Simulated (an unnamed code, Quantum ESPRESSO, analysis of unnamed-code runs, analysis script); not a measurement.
## AlP (F-43m):V_P, transition levels from a 54-atom cell (Quantum ESPRESSO)

The cell holds 53 atoms: 27 Al and 26 P. Its edges and angles: a = 11.598 Å, b = 11.598 Å, c = 11.598 Å, α = 60.0°, β = 60.0°, γ = 60.0°. It derives from AlP (space group F-43m). Nearest the centre at fractional (0.417, 0.417, 0.417): Al28 at 2.19 Å, Al32 at 2.20 Å, Al44 at 2.21 Å, Al27 at 2.30 Å, P12 at 3.80 Å, P31 at 3.80 Å, P24 at 3.80 Å, P43 at 3.80 Å.

```
method                                                                                                      : Quantum ESPRESSO plane-wave DFT, PBEsol, GBRV 1.5 PBEsol potentials; relaxation of all atoms of a defect supercell (and 4 further levels or steps)
program                                                                                                     : Quantum ESPRESSO 7.5 and analysis script
settings of one run                                                                                         : k points one point (1/4, 1/4, 1/4), cutoff 544.228 eV, 110 bands, potential files Al: al_pbesol_v1.uspp.F.UPF, P: p_pbesol_v1.5.uspp.F.UPF, valence Al: 3.0, P: 5.0 e, potential kinds Al: us, P: us, pp set GBRV 1.5 PBEsol, ecut scale 0.9, cell from relaxed with Quantum ESPRESSO at this level in an earlier run
cost                                                                                                        : 10 runs, 20 min in all on 4 MPI ranks of AMD EPYC 9R45, shared host (the runs of this entry)
notes                                                                                                       : The program’s warnings: SCF correction compared to forces is large, negative rho and the system is metallic, specify occupations. Of the steps between neighbouring charges, (+3/+2) (-0.84 eV) and (+2/+1) (-0.55 eV) lie outside the gap. Where such a step puts a carrier into a host band, it costs more at these k-points than at the band edge (no band-filling term is applied), and its value means little; where the carrier stays bound, the too small gap or a large relaxation puts the step outside. Keep in mind: PBEsol makes the gap too small and tends to spread out bound carriers; force components of up to 0.25 eV/Å remain in a run at the final settings.
gap of the host                                                                                             : 1.45 eV
formation energy at charge plus 1, Fermi level at the valence top, the exchanged atoms from their elements  : 2.99 eV
formation energy at charge 0, Fermi level at the valence top, the exchanged atoms from their elements       : 4.23 eV
formation energy at charge minus 1, Fermi level at the valence top, the exchanged atoms from their elements : 5.48 eV
```

With Quantum ESPRESSO, V_P has (+1/0) at 1.24 and (0/−1) at 1.25 eV from the valence top, in doubt (see the remarks), in a gap of 1.45 eV (charges −1 to +3 were run). The largest correction, 0.688 eV at charge +3, is 1.677 eV from the point charge and -0.989 eV from the shift.

[Logs are printed without paths, hosts, clocks, repeated set-up lines and the standing remarks that a program may print on its own settings, such as how far it seeks lower states.]

[Hosts, paths, dates, database ids (printed as entryN), source tags and the programs' standing remarks are cut or masked in the printed files.]
